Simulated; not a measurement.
# The interstitial B_i (void) in SiC (P6_3mc) at charge +1

How does the lattice of SiC (P6_3mc) respond to B_i (void) at charge +1, and which states lie at the filling edge? The model is a cell of 108 host atoms with 1 B put in.

Method: plane-wave PAW DFT, r2SCAN; relaxation and single points of a defect supercell at fixed charge in a uniform background.

## Step 1: Starting point

The cell holds 109 atoms: 54 Si, 54 C and 1 B. Cell: a = 9.236 Å, b = 9.236 Å, c = 15.108 Å, α = 90.0°, β = 90.0°, γ = 120.0°. It derives from SiC (space group P6_3mc). Nearest the centre at fractional (0.111, 0.222, 0.437): B109 at 0.00 Å, Si5 at 2.01 Å, Si53 at 2.01 Å, Si17 at 2.01 Å, C8 at 2.01 Å, C56 at 2.01 Å, C20 at 2.01 Å, Si74 at 2.37 Å. The cell carries charge +1.

The host's dielectric constants go in as inputs: (7.09, 7.09, 7.35) for the electrons alone, (10.43, 10.43, 10.95) with the ions, computed on the host (DFPT, PBEsol, on the r2SCAN cell), and a cell off the functional's own equilibrium shifts the ionic part.

The cell's shortest repeat is 9.2 Å.

## Step 2: Geometry, r2SCAN

Each atom starts 0.05 Å or so off its site in a random direction: a symmetric start keeps its symmetry, and would miss off-centre moves and Jahn–Teller distortions. Forces are taken at one point at (¼, ¼, ¼). The cell holds 1 electron fewer than the neutral one, with a uniform background that keeps it neutral on the whole.

The input, qp1.relax/input.yaml:

```yaml
crystal:
  lattice:
    - [9.23599493, 0.0, 0.0]
    - [-4.61799746, 7.99860624, 0.0]
    - [0.0, 0.0, 15.1078644]
  atoms:
    - { symbol: Si, position: [0.11111111, 0.22222222, 0.8329854] }
    - { symbol: Si, position: [0.22222222, 0.11111111, 0.3329854] }
    - { symbol: Si, position: [0.22222222, 0.11111111, 0.66650102] }
    - { symbol: Si, position: [0.11111111, 0.22222222, 0.16650102] }
    - { symbol: Si, position: [0.0, 0.0, 0.49972248] }
[... 2 atom lines left out ...]
    - { symbol: C, position: [0.0, 0.0, 0.37436694] }
    - { symbol: C, position: [0.11111111, 0.22222222, 0.70799668] }
    - { symbol: C, position: [0.22222222, 0.11111111, 0.20799668] }
    - { symbol: C, position: [0.22222222, 0.11111111, 0.54152848] }
[... 2 atom lines left out ...]
    - { symbol: Si, position: [0.22222222, 0.44444444, 0.3329854] }
    - { symbol: Si, position: [0.22222222, 0.44444444, 0.66650102] }
[... 1 atom line left out ...]
    - { symbol: Si, position: [0.0, 0.33333333, 0.49972248] }
[... 2 atom lines left out ...]
    - { symbol: C, position: [0.0, 0.33333333, 0.37436694] }
[... 1 atom line left out ...]
    - { symbol: C, position: [0.22222222, 0.44444444, 0.20799668] }
    - { symbol: C, position: [0.22222222, 0.44444444, 0.54152848] }
[... 2 atom lines left out ...]
    - { symbol: Si, position: [0.22222222, 0.77777778, 0.3329854] }
[... 2 atom lines left out ...]
    - { symbol: Si, position: [0.0, 0.66666667, 0.49972248] }
[... 2 atom lines left out ...]
    - { symbol: C, position: [0.0, 0.66666667, 0.37436694] }
[... 2 atom lines left out ...]
    - { symbol: C, position: [0.22222222, 0.77777778, 0.54152848] }
[... 2 atom lines left out ...]
    - { symbol: Si, position: [0.55555556, 0.11111111, 0.3329854] }
[... 2 atom lines left out ...]
    - { symbol: Si, position: [0.33333333, 0.0, 0.49972248] }
[... 2 atom lines left out ...]
    - { symbol: C, position: [0.33333333, 0.0, 0.37436694] }
[... 2 atom lines left out ...]
    - { symbol: C, position: [0.55555556, 0.11111111, 0.54152848] }
[... 2 atom lines left out ...]
    - { symbol: Si, position: [0.55555556, 0.44444444, 0.3329854] }
[... 2 atom lines left out ...]
    - { symbol: Si, position: [0.33333333, 0.33333333, 0.49972248] }
[... 2 atom lines left out ...]
    - { symbol: C, position: [0.33333333, 0.33333333, 0.37436694] }
[... 2 atom lines left out ...]
    - { symbol: C, position: [0.55555556, 0.44444444, 0.54152848] }
[... 2 atom lines left out ...]
    - { symbol: Si, position: [0.55555556, 0.77777778, 0.3329854] }
[... 2 atom lines left out ...]
    - { symbol: Si, position: [0.33333333, 0.66666667, 0.49972248] }
[... 2 atom lines left out ...]
    - { symbol: C, position: [0.33333333, 0.66666667, 0.37436694] }
[... 2 atom lines left out ...]
    - { symbol: C, position: [0.55555556, 0.77777778, 0.54152848] }
[... 2 atom lines left out ...]
    - { symbol: Si, position: [0.88888889, 0.11111111, 0.3329854] }
    - { symbol: Si, position: [0.88888889, 0.11111111, 0.66650102] }
[... 1 atom line left out ...]
    - { symbol: Si, position: [0.66666667, 0.0, 0.49972248] }
[... 2 atom lines left out ...]
    - { symbol: C, position: [0.66666667, 0.0, 0.37436694] }
[... 1 atom line left out ...]
    - { symbol: C, position: [0.88888889, 0.11111111, 0.20799668] }
    - { symbol: C, position: [0.88888889, 0.11111111, 0.54152848] }
[... 2 atom lines left out ...]
    - { symbol: Si, position: [0.88888889, 0.44444444, 0.3329854] }
[... 2 atom lines left out ...]
    - { symbol: Si, position: [0.66666667, 0.33333333, 0.49972248] }
[... 2 atom lines left out ...]
    - { symbol: C, position: [0.66666667, 0.33333333, 0.37436694] }
[... 2 atom lines left out ...]
    - { symbol: C, position: [0.88888889, 0.44444444, 0.54152848] }
[... 2 atom lines left out ...]
    - { symbol: Si, position: [0.88888889, 0.77777778, 0.3329854] }
[... 2 atom lines left out ...]
    - { symbol: Si, position: [0.66666667, 0.66666667, 0.49972248] }
[... 2 atom lines left out ...]
    - { symbol: C, position: [0.66666667, 0.66666667, 0.37436694] }
[... 2 atom lines left out ...]
    - { symbol: C, position: [0.88888889, 0.77777778, 0.54152848] }
[... 1 atom line left out ...]
    - { symbol: B, position: [0.111111, 0.222222, 0.437048] }
  host:
    repeats: [3, 3, 1]
    atoms:
      - { symbol: Si, position: [0.33333333, 0.66666667, 0.8329854] }
      - { symbol: Si, position: [0.66666667, 0.33333333, 0.3329854] }
      # ... 10 more atoms of the perfect host
total_charge: 1
basis:
  ecutwfc: 500
  xc_grid: 2
hamiltonian:
  xc: r2scan
  pseudopotentials: { kind: paw, paw: { folder: soft_1 } }
kpoints:
  mp_grid: { grid: [1, 1, 1], shift: [0.25, 0.25, 0.25] }
scf:
  occupations: { method: fixed }
  max_iter: 80
output:
  forces: true
  charged_corrections:
    epsilon: [7.09, 7.09, 7.35]
    static_epsilon: [10.43, 10.43, 10.95]
    defect_position: [0.111111, 0.222222, 0.437048]
relax:
  f_tol: 0.02
  max_steps: 80
  random_displacement: { amplitude: 0.05, seed: 582 }
checkpoint:
  write: "../qp1.relax.run"
  compress: false
  write_wavefunctions: true
  write_every: 100000
```

The run is started by

```bash
$ dft run input.yaml --threads 4 --pin off --max-ram 15073MiB --backend cpu --events-out ev --progress --plain --runs-dir out
```

Numbers of over 12 decimals in the logs are rounded to 6 here.

What it wrote:

```text
[... repeated set-up lines and file paths are left out, and long positions are rounded to six places ...]
Engine: dft, aarch64-unknown-linux-gnu
Pseudopotentials: kind: paw
Pseudopotential: Si, paw, valence charge 4, recommended cutoff 500 eV (meta_gga), soft_1/Si.paw
Pseudopotential: C, paw, valence charge 4, recommended cutoff 500 eV (meta_gga), soft_1/C.paw
Pseudopotential: B, paw, valence charge 3, recommended cutoff 500 eV (meta_gga), soft_1/B.paw
Functional definition: r2SCAN
  parameter k0 = 0.174
  parameter k1 = 0.065
  parameter a1 = 4.9479
  exchange = r2scan_x(k0 = k0, k1 = k1, a1 = a1)
  correlation = r2scan_c
Crystal: 109 atoms, lattice volume = 1116.095 Å³
Basis set: ecut = 500 eV, 28399 PW (Γ), exchange–correlation on 144×144×240 points (8 copies of the dense FFT grid, shifted against one another)
Bands: 326, of which v1, the nominal top of the filled ones, is band 217 counted from 1 (216 counted from 0)
Symmetry: 1 space group operations
k-points: 1
Non-local potential: Si, projectors of the file, l = 0: 2, l = 1: 2, l = 2: 1
Non-local potential: C, projectors of the file, l = 0: 2, l = 1: 2, l = 2: 1
Non-local potential: B, projectors of the file, l = 0: 2, l = 1: 2, l = 2: 1
PAW form: soft (Blöchl's): semilocal exchange-correlation on the pseudo side does not see the compensation charge
PAW frozen core: Si, regenerated for the run's functional (the file was generated under x = pbe(κ = 0.804, μ = 0.219515), c = pbe(β = 0.066725))
PAW frozen core: C, regenerated for the run's functional (the file was generated under x = pbe(κ = 0.804, μ = 0.219515), c = pbe(β = 0.066725))
PAW frozen core: B, regenerated for the run's functional (the file was generated under x = pbe(κ = 0.804, μ = 0.219515), c = pbe(β = 0.066725))
PAW one-centre angular grid: Si, 302 points (default); XC on 160 Gauss nodes
PAW one-centre angular grid: C, 302 points (default); XC on 219 of its mesh's 2255 points in the sphere
PAW one-centre angular grid: B, 302 points (default); XC on 223 of its mesh's 2233 points in the sphere
Initial density: superposition of atomic densities (chi_scale 0.1, normalization cell, long waves kept (reshape's long-wave potential 0.07 eV rms))
Initial wavefunctions: pseudopotential atomic-orbital guess
Functional: x = r2scan, c = r2scan; τ floored in thin density (d = 2e-4 eV/Å³)
SCF iter   1: F=—  HF=-48351.194695 eV  |F-HF|=—  |Δ(HF+E_count)|=         —  Δρ=1.33e-1  dr2=2.45e2  dr2_τ=2.75e1  ethr=3.10e-3  ⟨swp⟩=5.0  Hψ=1121  notcnv=0  defer=107
preconditioner: auto → Resta (q_TF=auto, 2.331 Å⁻¹)  ε∞=3.9  [insulator: Δε(μ)=2.621 eV  Ē_g=13.628 eV  n_scr=244 (ndim 8)  ℏωp=23.2 eV  f_vac=0.000  ε∞_Penn≈3.9]
SCF iter   2: F=—  HF=-48290.096103 eV  |F-HF|=—  |Δ(HF+E_count)|=    6.11e1  Δρ=4.90e-2  dr2=2.53e1  dr2_τ=2.80e0  ethr=3.10e-3  ⟨swp⟩=3.0  Hψ=686  notcnv=0  defer=104
SCF iter   3: F=—  HF=-48291.514629 eV  |F-HF|=—  |Δ(HF+E_count)|=    1.42e0  Δρ=1.87e-2  dr2=2.60e0  dr2_τ=8.90e-2  ethr=3.10e-3  ⟨swp⟩=3.0  Hψ=501  notcnv=0  defer=106
SCF iter   4: F=—  HF=-48292.021377 eV  |F-HF|=—  |Δ(HF+E_count)|=   5.07e-1  Δρ=1.85e-3  dr2=3.95e-2  dr2_τ=4.86e-3  ethr=6.00e-4  ⟨swp⟩=3.0  Hψ=444  notcnv=0  defer=107
SCF iter   5: F=—  HF=-48292.023498 eV  |F-HF|=—  |Δ(HF+E_count)|=   2.12e-3  Δρ=5.62e-4  dr2=3.09e-3  dr2_τ=2.31e-4  ethr=9.10e-6  ⟨swp⟩=3.0  Hψ=447  notcnv=0  defer=107
SCF iter   6: F=—  HF=-48292.024060 eV  |F-HF|=—  |Δ(HF+E_count)|=   5.62e-4  Δρ=1.40e-4  dr2=3.07e-4  dr2_τ=2.03e-5  ethr=7.12e-7  ⟨swp⟩=2.0  Hψ=491  notcnv=0  defer=107
SCF iter   7: F=—  HF=-48292.024083 eV  |F-HF|=—  |Δ(HF+E_count)|=   2.30e-5  Δρ=4.15e-5  dr2=2.86e-5  dr2_τ=1.81e-6  ethr=7.07e-8  ⟨swp⟩=2.0  Hψ=442  notcnv=0  defer=107
SCF iter   8: F=-48292.024083 eV  HF=-48292.024083 eV  |F-HF|=7.53e-7  |Δ(HF+E_count)|=   5.00e-7  Δρ=1.24e-5  dr2=2.20e-6  dr2_τ=1.46e-7  ethr=2.30e-9  ⟨swp⟩=5.0  Hψ=928  notcnv=0
SCF 1 converged in 8 iterations: F = -48292.024083 eV  dr2 = 2.20e-6
  greatest PAW one-centre occupation: 0.671 electrons in one spin orbital (limit 2), on the C atom at site 7 (counted from 0), in its partial waves of l = 0
relax step   1: F+E_penalty+E_count = -48292.02408254 eV  Δ(F+E_penalty+E_count) = +0.000e0 eV  max|allowed force component| = 3.389e0 eV/Å  Δτ_max = 0.0000 Å  (8 SCF iters, dr2 threshold 1.00e-5 eV, accepted)
[... the SCF cycles and remarks between the steps are left out from here to the last step ...]
relax step   2: F+E_penalty+E_count = -48295.93113466 eV  Δ(F+E_penalty+E_count) = -3.907e0 eV  max|allowed force component| = 3.590e0 eV/Å  Δτ_max = 0.1048 Å  (6 SCF iters, dr2 threshold 1.00e-4 eV, accepted)
relax step   3: F+E_penalty+E_count = -48297.70532965 eV  Δ(F+E_penalty+E_count) = -1.774e0 eV  max|allowed force component| = 1.887e0 eV/Å  Δτ_max = 0.1961 Å  (6 SCF iters, dr2 threshold 1.00e-4 eV, accepted)
relax step   4: F+E_penalty+E_count = -48297.93763720 eV  Δ(F+E_penalty+E_count) = -2.323e-1 eV  max|allowed force component| = 3.449e-1 eV/Å  Δτ_max = 0.1924 Å  (5 SCF iters, dr2 threshold 1.00e-4 eV, accepted)
relax step   5: F+E_penalty+E_count = -48297.92553059 eV  Δ(F+E_penalty+E_count) = +1.211e-2 eV  max|allowed force component| = 4.629e-1 eV/Å  Δτ_max = 0.0382 Å  (5 SCF iters, dr2 threshold 7.43e-6 eV, rejected (line search))
relax step   6: F+E_penalty+E_count = -48297.96261614 eV  Δ(F+E_penalty+E_count) = -2.498e-2 eV  max|allowed force component| = 5.972e-2 eV/Å  Δτ_max = 0.0191 Å  (6 SCF iters, accepted)
SCF iter   1: F=—  HF=-48297.964088 eV  |F-HF|=—  |Δ(HF+E_count)|=         —  Δρ=2.65e-4  dr2=8.33e-4  dr2_τ=7.62e-4  ethr=2.03e-6  ⟨swp⟩=5.0  Hψ=622  notcnv=0  defer=107
SCF iter   2: F=—  HF=-48297.964048 eV  |F-HF|=—  |Δ(HF+E_count)|=   3.99e-5  Δρ=1.45e-4  dr2=2.12e-4  dr2_τ=1.68e-6  ethr=1.92e-7  ⟨swp⟩=2.0  Hψ=456  notcnv=0  defer=107
SCF iter   3: F=—  HF=-48297.964006 eV  |F-HF|=—  |Δ(HF+E_count)|=   4.20e-5  Δρ=2.35e-5  dr2=3.83e-6  dr2_τ=4.00e-7  ethr=4.89e-8  ⟨swp⟩=2.0  Hψ=439  notcnv=0  defer=104
SCF iter   4: F=—  HF=-48297.963570 eV  |F-HF|=—  |Δ(HF+E_count)|=   4.36e-4  Δρ=6.57e-6  dr2=2.96e-7  dr2_τ=1.71e-8  ethr=8.82e-10  ⟨swp⟩=2.0  Hψ=439  notcnv=0  defer=104
SCF iter   5: F=-48297.963570 eV  HF=-48297.963570 eV  |F-HF|=1.47e-8  |Δ(HF+E_count)|=   1.98e-7  Δρ=1.40e-6  dr2=3.02e-8  dr2_τ=3.45e-9  ethr=2.30e-11  ⟨swp⟩=4.0  Hψ=965  notcnv=0
SCF 7 converged in 5 iterations: F = -48297.963570 eV  dr2 = 3.02e-8
relax step   7: F+E_penalty+E_count = -48297.96357021 eV  Δ(F+E_penalty+E_count) = -9.541e-4 eV  max|allowed force component| = 8.665e-3 eV/Å  Δτ_max = 0.0039 Å  (5 SCF iters, accepted)
NSCF: frozen V_eff on 1 k-points
the band table was solved once a step of the walk had ended and its energy, with any forces and stress, was formed, with the checks that follow a solve (1738 applications of the Hamiltonian). They found nothing against the state; [...]
iter 1 solved again at ethr=6.99e-12 eV; its pass at ethr=3.10e-3 eV (dr2=3.03e-8 eV) is discarded
SCF iter   1: F=—  HF=-48297.963570 eV  |F-HF|=—  |Δ(HF+E_count)|=         —  Δρ=1.40e-6  dr2=3.03e-8  dr2_τ=3.45e-9  ethr=6.99e-12  ⟨swp⟩=1.0  Hψ=905  notcnv=0
SCF iter   2: F=-48297.963570 eV  HF=-48297.963570 eV  |F-HF|=1.73e-9  |Δ(HF+E_count)|=   1.97e-9  Δρ=5.73e-7  dr2=3.19e-9  dr2_τ=2.87e-10  ethr=6.97e-12  ⟨swp⟩=4.0  Hψ=765  notcnv=0
SCF 8 converged in 2 iterations: F = -48297.963570 eV  dr2 = 3.19e-9
NSCF: frozen V_eff on 1 k-points
the band table was solved once a step of the walk had ended and its energy, with any forces and stress, was formed, with the checks that follow a solve (1060 applications of the Hamiltonian). They found nothing against the state; [...]
SCF converged after 2 iterations
Free energy (F): -48297.963570 eV
Harris-Foulkes:  -48297.963570 eV  (|F-HF|=1.73e-9)
Internal energy: -48297.963570 eV  (E = F + TS)
E sigma→0 (E₀):  -48297.963570 eV
Fermi energy:    10.680809 eV
--- Per-component energies (eV) ---
  E_band       = 1394.755257
  E_kinetic    = 7251.302285
  E_local      = -5148.707338  (includes V_loc(G=0)·N_el)
  E_nonlocal   = 2382.457676
  E_hartree    = 1755.980311
  E_xc         = -5501.978110
  E_vxc        = -6393.503465  (∫ρ·V_xc dr)
  E_paw        = -33552.918778  (= ΣΔE_a)
  E_vpaw       = -506.457193  (= ΣTr[D̂ρ^β])
  E_aug_tail   = 0.000799  (compensation charges beyond the density's cutoff)
  E_vtau       = 297.701969  (kinetic-family band-sum trace: ∫τ·v_τ [+ j·A + Jᵃ·Aᵃ] dr)
  E_ewald      = -15478.616796
  E_core_change = -5.483619  (= ΣΔE_core)
  E_smearing   = -0.000000  (= −TS)
  E_closure    = 0.000000  (closes the sum)
  E_deformation_potential = 18.203055  (in the stress; not in F)
  Σ components = -48297.963570   (vs F -48297.963570, Δ=0.00e0)
--- Forces (eV/Å), atoms counted from 1 ---
  atom   1  Si     0.00026361    -0.00039087    -0.00091215
  atom   2  Si    -0.00062717     0.00558020     0.00026870
  [... 2 atoms left out ...]
  atom   5  Si     0.00210616     0.00155989     0.00799872
  [... 2 atoms left out ...]
  atom   8  C     -0.00245579     0.00023734    -0.00516178
  [... 5 atoms left out ...]
  atom  14  Si     0.00058051    -0.00268471    -0.00132758
  [... 2 atoms left out ...]
  atom  17  Si     0.00064322    -0.00224822    -0.00633718
  [... 2 atoms left out ...]
  atom  20  C      0.00177275     0.00245443     0.00174115
  [... 32 atoms left out ...]
  atom  53  Si    -0.00697036    -0.00734019    -0.00890448
  [... 2 atoms left out ...]
  atom  56  C      0.00636131     0.00596155    -0.00337431
  [... 17 atoms left out ...]
  atom  74  Si     0.00037141     0.00129516    -0.00095212
  [... 34 atoms left out ...]
  atom 109  B     -0.00789392     0.00677966    -0.00159695
  max |Σ_I F_I| component: 2.72e-2 eV/Å
--- Charged-cell corrections in eV (Makov–Payne, q = +1.000 e, ε = [10.430, 10.430, 10.950]) ---
  F (periodic)     = -48297.963570  (uncorrected; the corrections below are reported, never added to it)
  E_corr1          = +0.166523  (monopole, q²α_M/2ε̄L, of the cell on which ε is isotropic)
  F Makov-Payne    = -48297.797048  (F + E_corr1; no measured alignment; for a localised charge, not one spread in a band: unchecked)
  no potential alignment in this run, which stands beside a crystal: run the host's input off dft write-host-input, and read the two finished runs by dft place-levels (neither reads a slab, a wire or a sheet, whose cell leaves a vacuum)
--- Band table (eV) ---
  k-point 0: bands = ["-7.1347", "-6.2845", "-6.0375", "-5.9625", [... 318 left out ...] "18.1776", "18.2021", "18.2302", "18.2689"]
--- Relaxed structure (7 steps of the walk, 6 accepted, 0 SCFs on fresh bases) ---
  F+E_penalty+E_count = -48297.96357021 eV   max|allowed force component| = 8.665e-3 eV/Å
  atoms:
    - { symbol: Si, position: [0.112095, 0.221665, 0.833601] }
    - { symbol: Si, position: [0.228661, 0.105070, 0.327477] }
    [... 2 atoms left out ...]
    - { symbol: Si, position: [0.004550, 0.009150, 0.503278] }
    [... 2 atoms left out ...]
    - { symbol: C, position: [0.004666, 0.009891, 0.375055] }
    [... 5 atoms left out ...]
    - { symbol: Si, position: [0.229394, 0.458445, 0.327460] }
    [... 2 atoms left out ...]
    - { symbol: Si, position: [0.004451, 0.329464, 0.503433] }
    [... 2 atoms left out ...]
    - { symbol: C, position: [0.004861, 0.329016, 0.375587] }
    [... 32 atoms left out ...]
    - { symbol: Si, position: [0.324616, 0.329377, 0.503304] }
    [... 2 atoms left out ...]
    - { symbol: C, position: [0.323876, 0.329269, 0.374971] }
    [... 17 atoms left out ...]
    - { symbol: Si, position: [0.875516, 0.104531, 0.327492] }
    [... 34 atoms left out ...]
    - { symbol: B, position: [0.111332, 0.222786, 0.404037] }
```

Elapsed: 3.4 min, on 4 threads of Arm Neoverse V2, shared host; peak memory 3 GiB; 13 min of CPU time.

The steps of the relaxation:

```
step  energy less that of the first step (eV)  largest force component (eV/Å)
   1                                   0.0000                          3.3888
   2                                  -3.9071                          3.5900
   3                                  -5.6812                          1.8866
   4                                  -5.9136                          0.3449
   5                                  -5.9014                          0.4629
   6                                  -5.9385                          0.0597
   7                                  -5.9395                          0.0087
```

Relaxation step 5 was tried and not accepted.

The atoms that moved most (Å, from the sites as typed, ahead of the random displacement, the mean shift of all atoms taken out):

```
atom      dx      dy      dz  length
B109  -0.006   0.005  -0.501   0.501
Si14  -0.004   0.112  -0.085   0.141
Si74  -0.098  -0.052  -0.085   0.140
 Si2   0.082  -0.048  -0.085   0.128
Si53  -0.068  -0.031   0.052   0.091
 Si5  -0.006   0.074   0.052   0.090
Si17   0.054  -0.030   0.054   0.082
 C56  -0.074  -0.032   0.007   0.081
```

The largest force component ends at 0.0087 eV/Å, within the tolerance of 0.02 eV/Å. The energy fell by 5.94 eV, counted from the randomly displaced start.

Neighbours of B109 at the end:

```
atom  distance (Å)
 C20         1.755
 C56         1.756
  C8         1.758
 Si2         2.207
Si14         2.212
Si74         2.212
Si53         2.271
 Si5         2.273
Si17         2.274
```

(Part 1 of 2 ends here.)

[Logs are printed without paths, hosts, clocks, repeated set-up lines and the standing remarks that a program may print on its own settings, such as how far it seeks lower states.]

[Hosts, paths, dates, database ids (printed as entryN), source tags and the programs' standing remarks are cut or masked in the printed files.]

[A defect's name tells the site on which it was built; relaxed atoms can leave that site.]

[For some hosts the program warned that the k-mesh of the response run may be too coarse for force constants and the static dielectric constant; such warnings are not shown here.]
